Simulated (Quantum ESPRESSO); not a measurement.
# Strain and the band edges of LaN

Wanted: volume and shear deformation potentials of LaN, with elastic constants from the same runs. The cell was relaxed beforehand at this level; its volume lies 9.6 % under that of the starting entry.

Main program and level: Quantum ESPRESSO 7.5; DFT LDA, scalar-relativistic, plane waves, GBRV ultrasoft pseudopotentials.

### 1. Set-up

Symmetry: P4/nmm, No. 129, tetragonal system. Conventional cell: a = 4.359 Å, b = 4.359 Å, c = 3.550 Å, α = 90.00°, β = 90.00°, γ = 90.00°. La has 4 N at 2.40 Å nearest. Nearest to N lie 4 La at 2.40 Å. Farther neighbours and most contacts between anions are not listed.

### 2. Ground state

The self-consistent density of the unstrained cell, on which its band runs build.

scf.in reads:

```
&control
   calculation = 'scf'
   prefix = 'x'
   outdir = './tmp'
   pseudo_dir = './pseudo'
   tprnfor = .true.
   tstress = .true.
/
&system
   ibrav = 0
   nat = 4
   ntyp = 2
   ecutwfc = 45.0
   ecutrho = 270.0
   occupations = 'fixed'
   nbnd = 18
/
&electrons
   conv_thr = 1.0d-12
   mixing_beta = 0.7
   electron_maxstep = 100
/
ATOMIC_SPECIES
 La    138.9055  La.upf
 N      14.0070  N.upf
CELL_PARAMETERS angstrom
     4.359285143    0.000000000    0.000000000
     0.000000000    4.359285143    0.000000000
     0.000000000    0.000000000    3.550002378
ATOMIC_POSITIONS crystal
 La     0.500000000   0.000000000   0.284665399
 La     0.000000000   0.500000000   0.715334601
 N      0.500000000   0.500000000   0.000000000
 N      0.000000000   0.000000000   0.000000000
K_POINTS automatic
 6 6 6 0 0 0
```

Launch:

```
> OMP_NUM_THREADS=1 mpirun -n 4 pw.x -nk 4 -in scf.in > scf.out
```

The log of the run:

```text
Program PWSCF v.7.5

     This program is part of the open-source Quantum ESPRESSO suite
     for quantum simulation of materials; please cite
         "P. Giannozzi et al., J. Phys.:Condens. Matter 21 395502 (2009);
         "P. Giannozzi et al., J. Phys.:Condens. Matter 29 465901 (2017);
         "P. Giannozzi et al., J. Chem. Phys. 152 154105 (2020);
     in publications or presentations arising from this work. More details at

     Message from routine setup:
[...]
Computing stress (Cartesian axis) and pressure

     negative rho (up, down):  1.027E-01 0.000E+00
          total   stress  (Ry/bohr**3)                   (kbar)     P=        0.45
   0.00000284   0.00000000   0.00000000            0.42        0.00        0.00
   0.00000000   0.00000284   0.00000000            0.00        0.42        0.00
   0.00000000   0.00000000   0.00000354            0.00        0.00        0.52

     Writing all to output data dir ./tmp/x.save/ :
     XML data file, charge density, pseudopotentials, collected wavefunctions

   JOB DONE.
[key lines of the parts left out:]
!    total energy              =    -245.11500411 Ry
convergence has been achieved in  18 iterations
```

Elapsed: 17 s, on 4 MPI ranks of Intel Xeon Platinum 8488C (Sapphire Rapids), shared host; peak memory 0.16 GiB; 67 s of CPU time.

A gap read on the k-mesh alone can miss the band edges.

This step gave:

```yaml
free_energy: -3334.9595 eV
energy_per_atom: -833.7399 eV
volume_per_atom: 16.87 Å³
pressure: 0.04533 GPa
gap_on_the_ground_state_mesh: 1.176 eV
```

At this level the gap is 1.18 eV on the k-mesh of the self-consistent run, which can miss the band edges.

### 3. Effective masses

Central differences along 13 directions give the curvature at each extremum. Two step lengths are used, which the caption names.

bands.in reads:

```
&control
  verbosity = 'high'
   calculation = 'bands'
   prefix = 'x'
   outdir = './tmp'
   pseudo_dir = './pseudo'
/
&system
  nbnd = 26
   ibrav = 0
   nat = 4
   ntyp = 2
   ecutwfc = 45.0
   ecutrho = 270.0
   occupations = 'fixed'
/
&electrons
  diago_full_acc = .true.
  diago_thr_init = 1.0d-9
   conv_thr = 1.0d-12
   mixing_beta = 0.7
   electron_maxstep = 100
/
ATOMIC_SPECIES
 La    138.9055  La.upf
 N      14.0070  N.upf
CELL_PARAMETERS angstrom
     4.359285143    0.000000000    0.000000000
     0.000000000    4.359285143    0.000000000
     0.000000000    0.000000000    3.550002378
ATOMIC_POSITIONS crystal
 La     0.500000000   0.000000000   0.284665399
 La     0.000000000   0.500000000   0.715334601
 N      0.500000000   0.500000000   0.000000000
 N      0.000000000   0.000000000   0.000000000
K_POINTS crystal
 159
   0.000000000  0.000000000  0.000000000 1
   0.005550414  0.000000000  0.000000000 1
   0.000000000  0.005550414  0.000000000 1
   0.000000000  0.000000000  0.004520003 1
   0.003924736  0.003924736  0.000000000 1
   0.003924736 -0.003924736  0.000000000 1
   0.003924736  0.000000000  0.003196125 1
   0.003924736  0.000000000 -0.003196125 1
      [... 151 more points cut here ...]
```

Launch:

```
> OMP_NUM_THREADS=1 mpirun -n 4 pw.x -nk 4 -in bands.in > bands.out
```

The log of the run:

```text
[banner, memory and clock lines left out]
Program PWSCF v.7.5

     Atomic positions and unit cell read from directory:
     ./tmp/x.save/

     Message from routine setup:
     using ibrav=0 with symmetry is DISCOURAGED, use correct ibrav instead

     G-vector sticks info

     bravais-lattice index     =            0
     lattice parameter (alat)  =       8.2379  a.u.
     unit-cell volume          =     455.2561 (a.u.)^3
     number of atoms/cell      =            4
     number of atomic types    =            2
     number of electrons       =        32.00
[...]
k = 0.0056 0.0000 0.0000 (  2303 PWs)   bands (ev):

[...]
17.1076  17.1109

          k = 0.0000 0.0056 0.0000 (  2303 PWs)   bands (ev):

[...]
17.1076  17.1109

          k = 0.0000 0.0000 0.0056 (  2303 PWs)   bands (ev):

[...]
17.1078  17.1078

     [... levels at further points cut ...]
          k = 0.2253 0.1612-0.0320 (  2323 PWs)   bands (ev):

[...]
2.0365   2.9003  10.6701  11.5169  11.6906  11.8315  11.9160  13.2764
    15.2705  15.6356  15.8836  16.2949  16.4918  16.8889  17.1463  17.1551
    17.2714  17.5400

     XML data file, pseudopotentials, collected wavefunctions
```

Elapsed: 29 s, on 4 MPI ranks; peak memory 0.13 GiB.

Numbers from this step:

| Quantity | Value |
| --- | --- |
| gap | 1.165 eV |
| least direct gap at the extrema | 1.434 eV |

Principal masses from central differences at 0.008 and 0.03 1/Å; none where several bands meet, where no mass tensor could be fitted or where the gap at the point is too small for a parabola; 0.04 and 0.08 1/Å away from Γ, extrapolated to zero step, since the plane-wave count jumps with k. Band extrema:

```tsv
band	point	k1	k2	k3	valleys in the zone	degeneracy	E - E_VBM (eV)	direct gap there (eV)	m1 (m_e)	m2 (m_e)	m3 (m_e)	DOS mass of one valley (m_e)	conductivity mass (m_e)	non-parabolicity (1/eV)
conduction	Γ	0	0	0	1	1	1.165	1.434	0.394	0.394	1.65	0.635	0.528	-
conduction	Γ-M 0.69	0.3453	0.3453	0	4	1	1.716	2.053	0.484	0.526	1.22	0.677	0.626	-
valence	Γ-M 0.39	0.1932	0.1932	0	4	1	0	1.927	0.465	0.984	1.09	0.793	0.734	-
```

The refined gap is 1.165 eV, 11 meV under the value on the ground-state mesh, which misses an extremum. Spin–orbit coupling is left out, and with these heavy atoms it can move the edges and change the masses.

### 4. Ground state of the strained cell: uniform, +1 %

Uniform scaling of the cell gives the volume potentials and the stiffness against it.

The cell differs from the one that the last finished run ended in (a 4.359 → 4.403 Å, b 4.359 → 4.403 Å, c 3.550 → 3.586 Å).

relax.in reads:

```
&control
   calculation = 'relax'
   prefix = 'x'
   outdir = './tmp'
   pseudo_dir = './pseudo'
   tprnfor = .true.
   tstress = .true.
   forc_conv_thr = 1.5d-04
   etot_conv_thr = 1.0d-06
   nstep = 40
/
&system
   ibrav = 0
   nat = 4
   ntyp = 2
   ecutwfc = 45.0
   ecutrho = 270.0
   occupations = 'fixed'
   nbnd = 18
/
&electrons
   conv_thr = 1.0d-10
   mixing_beta = 0.7
   electron_maxstep = 100
/
&ions
/
ATOMIC_SPECIES
 La    138.9055  La.upf
 N      14.0070  N.upf
CELL_PARAMETERS angstrom
     4.402877994    0.000000000    0.000000000
     0.000000000    4.402877994    0.000000000
     0.000000000    0.000000000    3.585502402
ATOMIC_POSITIONS crystal
 La     0.500000000   0.000000000   0.284665399
 La     0.000000000   0.500000000   0.715334601
 N      0.500000000   0.500000000   0.000000000
 N      0.000000000   0.000000000   0.000000000
K_POINTS automatic
 4 4 6 0 0 0
```

Launch:

```
> OMP_NUM_THREADS=1 mpirun -n 4 pw.x -nk 4 -in relax.in > relax.out
```

The log of the run:

```text
[banner, memory and clock lines left out]
Program PWSCF v.7.5

     Message from routine setup:
     using ibrav=0 with symmetry is DISCOURAGED, use correct ibrav instead

     G-vector sticks info

     bravais-lattice index     =            0
     lattice parameter (alat)  =       8.3202  a.u.
     unit-cell volume          =     469.0508 (a.u.)^3
     number of atoms/cell      =            4
     number of atomic types    =            2
     number of electrons       =        32.00
[...]
bfgs converged in   5 scf cycles and   4 bfgs steps
     (criteria: energy <  1.0E-06 Ry, force <  1.5E-04 Ry/Bohr)

     End of BFGS Geometry Optimization

     Final energy             =    -245.1145889746 Ry

     File ./tmp/x.bfgs deleted, as requested
Begin final coordinates

ATOMIC_POSITIONS (crystal)
[...]
N                0.5000000000        0.5000000000        0.0000000000
N                0.0000000000        0.0000000000        0.0000000000
End final coordinates

     XML data file, charge density, pseudopotentials, collected wavefunctions
[key lines of the parts left out:]
!    total energy              =    -245.11458897 Ry
convergence has been achieved in   7 iterations
```

Run time: 36 s. Hardware: 4 MPI ranks; peak memory 0.19 GiB.

Relaxation path:

```tsv
step	energy less that of the first step (eV)	largest force (eV/Å)
1	0.0000	0.3270
2	-0.0038	0.2422
3	-0.0067	0.1482
4	-0.0084	0.0056
5	-0.0084	0.0000
```

The atoms that moved most (Å):

```tsv
atom	dx	dy	dz	length
La1	0.000	0.000	-0.026	0.026
La2	0.000	0.000	0.026	0.026
```

Final coordinates:

```xyz
4
Lattice="4.4029 0.0000 0.0000 0.0000 4.4029 0.0000 0.0000 0.0000 3.5855" Properties=species:S:1:pos:R:3 pbc="T T T"
La    2.2014    0.0000    0.9950
La    0.0000    2.2014    2.5905
N     2.2014    2.2014    0.0000
N     0.0000    0.0000    0.0000
```

The relaxation ends 2.1 meV an atom lower, with a largest force of 1.5e-5 eV/Å.

### 5. Strained cell: uniform, +1 %

The levels at the band extrema in this cell.

bands.in reads:

```
&control
  verbosity = 'high'
   calculation = 'bands'
   prefix = 'x'
   outdir = './tmp'
   pseudo_dir = './pseudo'
/
&system
  nbnd = 23
   ibrav = 0
   nat = 4
   ntyp = 2
   ecutwfc = 45.0
   ecutrho = 270.0
   occupations = 'fixed'
/
&electrons
  diago_full_acc = .true.
  diago_thr_init = 1.0d-9
   conv_thr = 1.0d-10
   mixing_beta = 0.7
   electron_maxstep = 100
/
ATOMIC_SPECIES
 La    138.9055  La.upf
 N      14.0070  N.upf
CELL_PARAMETERS angstrom
     4.402877994    0.000000000    0.000000000
     0.000000000    4.402877994    0.000000000
     0.000000000    0.000000000    3.585502402
ATOMIC_POSITIONS crystal
 La     0.500000000   0.000000000   0.277506220
 La     0.000000000   0.500000000   0.722493780
 N      0.500000000   0.500000000   0.000000000
 N      0.000000000   0.000000000   0.000000000
K_POINTS crystal
 5
   0.000000000  0.000000000  0.000000000 1
  -0.345297827 -0.345297827  0.000000000 1
  -0.345297827  0.345297827  0.000000000 1
  -0.193215175 -0.193215175  0.000000000 1
  -0.193215175  0.193215175  0.000000000 1
```

Launch:

```
> OMP_NUM_THREADS=1 mpirun -n 4 pw.x -nk 4 -in bands.in > bands.out
```

The log of the run:

```text
[banner, memory and clock lines left out]
Program PWSCF v.7.5

     Atomic positions and unit cell read from directory:
     ./tmp/x.save/

     Message from routine setup:
     using ibrav=0 with symmetry is DISCOURAGED, use correct ibrav instead

     G-vector sticks info

     bravais-lattice index     =            0
     lattice parameter (alat)  =       8.3202  a.u.
     unit-cell volume          =     469.0508 (a.u.)^3
     number of atoms/cell      =            4
     number of atomic types    =            2
     number of electrons       =        32.00
[...]
k =-0.3453 0.3453 0.0000 (  2412 PWs)   bands (ev):

[...]
14.5340  15.0322  15.8606  15.8911  16.1674  16.5523  16.6186

          k =-0.1932-0.1932 0.0000 (  2393 PWs)   bands (ev):

[...]
14.8056  15.1895  15.3427  15.7878  15.8573  16.3529  16.6108

     [... levels at further points cut ...]
          k =-0.1932 0.1932 0.0000 (  2393 PWs)   bands (ev):

   -18.5475 -18.1999  -3.5500  -2.9237  -2.4943  -2.0422  -1.4460  -1.4334
     1.5566   2.3458  10.2747  11.1444  11.2785  11.3666  11.3696  12.8295
    14.8056  15.1895  15.3427  15.7878  15.8573  16.3529  16.6108

     XML data file, pseudopotentials, collected wavefunctions
```

Run time: 3.6 s. Hardware: 4 MPI ranks; peak memory 0.19 GiB; 14 s of CPU time.

From the highest filled level of the list; bands 1 to 16 are filled. Levels at the listed points:

```tsv
k1	k2	k3	band 14 (eV)	band 15 (eV)	band 16 (eV)	band 17 (eV)	band 18 (eV)	band 19 (eV)
0	0	0	-1.125	-0.2798	-0.2798	1.255	2.073	2.59
-0.3453	-0.3453	0	-1.593	-1.494	-0.304	1.704	2.203	3.031
-0.3453	0.3453	0	-1.593	-1.494	-0.304	1.704	2.203	3.031
-0.1932	-0.1932	0	-1.463	-1.46	0	1.976	2.36	2.513
-0.1932	0.1932	0	-1.463	-1.46	0	1.976	2.36	2.513
```

### 6. Ground state of the strained cell: uniform, -1 %

The opposite sign, so that central differences cancel the even orders.

The cell differs from the one that the last finished run ended in (a 4.403 → 4.316 Å, b 4.403 → 4.316 Å, c 3.586 → 3.515 Å).

Edit relax.in of step 4 so:

```diff
@@ -31,5 +31,5 @@
 CELL_PARAMETERS angstrom
-     4.402877994    0.000000000    0.000000000
-     0.000000000    4.402877994    0.000000000
-     0.000000000    0.000000000    3.585502402
+     4.315692292    0.000000000    0.000000000
+     0.000000000    4.315692292    0.000000000
+     0.000000000    0.000000000    3.514502354
 ATOMIC_POSITIONS crystal
```

Launch:

```
> OMP_NUM_THREADS=1 mpirun -n 4 pw.x -nk 4 -in relax.in > relax.out
```

The log of the run:

```text
[banner, memory and clock lines left out]
Program PWSCF v.7.5

     Message from routine setup:
     using ibrav=0 with symmetry is DISCOURAGED, use correct ibrav instead

     G-vector sticks info

     bravais-lattice index     =            0
     lattice parameter (alat)  =       8.1555  a.u.
     unit-cell volume          =     441.7346 (a.u.)^3
     number of atoms/cell      =            4
     number of atomic types    =            2
     number of electrons       =        32.00
[...]
bfgs converged in   5 scf cycles and   4 bfgs steps
     (criteria: energy <  1.0E-06 Ry, force <  1.5E-04 Ry/Bohr)

     End of BFGS Geometry Optimization

     Final energy             =    -245.1144845283 Ry

     File ./tmp/x.bfgs deleted, as requested
Begin final coordinates

ATOMIC_POSITIONS (crystal)
[...]
N                0.5000000000        0.5000000000        0.0000000000
N                0.0000000000        0.0000000000        0.0000000000
End final coordinates

     XML data file, charge density, pseudopotentials, collected wavefunctions
[key lines of the parts left out:]
!    total energy              =    -245.11448453 Ry
convergence has been achieved in   6 iterations
```

Wall time 33 s (4 MPI ranks); peak memory 0.19 GiB.

The steps of the relaxation:

```tsv
step	energy less that of the first step (eV)	largest force (eV/Å)
1	0.0000	0.3663
2	-0.0047	0.2557
3	-0.0079	0.1351
4	-0.0091	0.0014
5	-0.0091	0.0001
```

The atoms that moved most (Å):

```tsv
atom	dx	dy	dz	length
La2	0.000	0.000	-0.025	0.025
La1	0.000	0.000	0.025	0.025
```

Final coordinates:

```xyz
4
Lattice="4.3157 0.0000 0.0000 0.0000 4.3157 0.0000 0.0000 0.0000 3.5145" Properties=species:S:1:pos:R:3 pbc="T T T"
La    2.1578    0.0000    1.0257
La    0.0000    2.1578    2.4888
N     2.1578    2.1578    0.0000
N     0.0000    0.0000    0.0000
```

The relaxation ends 2.3 meV an atom lower, with a largest force of 5.8e-5 eV/Å.

### 7. Strained cell: uniform, -1 %

Edit bands.in of step 5 so:

```diff
@@ -27,8 +27,8 @@
 CELL_PARAMETERS angstrom
-     4.402877994    0.000000000    0.000000000
-     0.000000000    4.402877994    0.000000000
-     0.000000000    0.000000000    3.585502402
+     4.315692292    0.000000000    0.000000000
+     0.000000000    4.315692292    0.000000000
+     0.000000000    0.000000000    3.514502354
 ATOMIC_POSITIONS crystal
- La     0.500000000   0.000000000   0.277506220
- La     0.000000000   0.500000000   0.722493780
+ La     0.500000000   0.000000000   0.291840967
+ La     0.000000000   0.500000000   0.708159033
  N      0.500000000   0.500000000   0.000000000
```

Launch:

```
> OMP_NUM_THREADS=1 mpirun -n 4 pw.x -nk 4 -in bands.in > bands.out
```

The log of the run:

```text
[banner, memory and clock lines left out]
Program PWSCF v.7.5

     Atomic positions and unit cell read from directory:
     ./tmp/x.save/

     Message from routine setup:
     using ibrav=0 with symmetry is DISCOURAGED, use correct ibrav instead

     G-vector sticks info

     bravais-lattice index     =            0
     lattice parameter (alat)  =       8.1555  a.u.
     unit-cell volume          =     441.7346 (a.u.)^3
     number of atoms/cell      =            4
     number of atomic types    =            2
     number of electrons       =        32.00
[...]
k =-0.3453 0.3453 0.0000 (  2240 PWs)   bands (ev):

[...]
15.5451  16.2364  16.9680  17.0076  17.2445  17.5646  17.6858

          k =-0.1932-0.1932 0.0000 (  2248 PWs)   bands (ev):

[...]
15.6988  16.0705  16.4623  16.7629  17.1975  17.3849  17.6887

     [... levels at further points cut ...]
          k =-0.1932 0.1932 0.0000 (  2248 PWs)   bands (ev):

   -17.5738 -17.1270  -2.7800  -2.0081  -1.5701  -1.0148  -0.3118  -0.2983
     2.4795   3.4396  11.0571  12.1001  12.1477  12.2287  12.3235  13.8192
    15.6988  16.0705  16.4623  16.7629  17.1975  17.3849  17.6887

     XML data file, pseudopotentials, collected wavefunctions
```

Elapsed: 3.3 s, on 4 MPI ranks; peak memory 0.19 GiB; 12 s of CPU time.

From the highest filled level of the list; bands 1 to 16 are filled. Levels at the listed points:

```tsv
k1	k2	k3	band 14 (eV)	band 15 (eV)	band 16 (eV)	band 17 (eV)	band 18 (eV)	band 19 (eV)
0	0	0	-1.259	-0.2558	-0.2558	1.072	2.445	2.45
-0.3453	-0.3453	0	-1.678	-1.656	-0.3723	1.726	2.417	3.149
-0.3453	0.3453	0	-1.678	-1.656	-0.3723	1.726	2.417	3.149
-0.1932	-0.1932	0	-1.591	-1.496	0	1.88	2.251	2.643
-0.1932	0.1932	0	-1.591	-1.496	0	1.88	2.251	2.643
```

### 8. Ground state of the strained cell: along x, +1 %

A stretch along x gives the potentials and stresses for that axis.

The cell differs from the one that the last finished run ended in (a 4.316 → 4.403 Å, b 4.316 → 4.359 Å, c 3.515 → 3.550 Å).

Edit relax.in of step 6 so:

```diff
@@ -31,5 +31,5 @@
 CELL_PARAMETERS angstrom
-     4.315692292    0.000000000    0.000000000
-     0.000000000    4.315692292    0.000000000
-     0.000000000    0.000000000    3.514502354
+     4.402877994    0.000000000    0.000000000
+     0.000000000    4.359285143    0.000000000
+     0.000000000    0.000000000    3.550002378
 ATOMIC_POSITIONS crystal
```

Launch:

```
> OMP_NUM_THREADS=1 mpirun -n 4 pw.x -nk 4 -in relax.in > relax.out
```

The log of the run:

```text
[banner, memory and clock lines left out]
Program PWSCF v.7.5

     Message from routine setup:
     using ibrav=0 with symmetry is DISCOURAGED, use correct ibrav instead

     G-vector sticks info

     bravais-lattice index     =            0
     lattice parameter (alat)  =       8.3202  a.u.
     unit-cell volume          =     459.8087 (a.u.)^3
     number of atoms/cell      =            4
     number of atomic types    =            2
     number of electrons       =        32.00
[...]
bfgs converged in  10 scf cycles and   9 bfgs steps
     (criteria: energy <  1.0E-06 Ry, force <  1.5E-04 Ry/Bohr)

     End of BFGS Geometry Optimization

     Final energy             =    -245.1155432355 Ry

     File ./tmp/x.bfgs deleted, as requested
Begin final coordinates

ATOMIC_POSITIONS (crystal)
[...]
N                0.5000000000        0.5000000000       -0.0070552709
N                0.0000000000        0.0000000000        0.0070552709
End final coordinates

     XML data file, charge density, pseudopotentials, collected wavefunctions
[key lines of the parts left out:]
!    total energy              =    -245.11554324 Ry
convergence has been achieved in  10 iterations
```

It took 89 s on 4 MPI ranks; peak memory 0.19 GiB.

The steps of the relaxation:

```tsv
step	energy less that of the first step (eV)	largest force (eV/Å)
1	0.0000	0.0862
2	-0.0005	0.0712
3	-0.0009	0.0656
4	-0.0014	0.0570
5	-0.0018	0.0438
6	-0.0021	0.0461
7	-0.0022	0.0452
8	-0.0024	0.0313
9	-0.0024	0.0055
10	-0.0025	0.0010
```

The atoms that moved most (Å):

```tsv
atom	dx	dy	dz	length
N4	0.000	0.000	0.025	0.025
N3	0.000	0.000	-0.025	0.025
La2	0.000	0.000	0.007	0.007
La1	0.000	0.000	-0.007	0.007
```

The relaxation ends 0.6 meV an atom lower, with a largest force of 0.0010 eV/Å.

(Part 1 of 2 ends here.)

[Launcher and loader lines and one remark on files are left out of these logs.]

[Logs are printed without paths, hosts, clocks, repeated set-up lines and the standing remarks that a program may print on its own settings, such as how far it seeks lower states.]

[Hosts, paths, dates, database ids (printed as entryN), source tags and the programs' standing remarks are cut or masked in the printed files.]
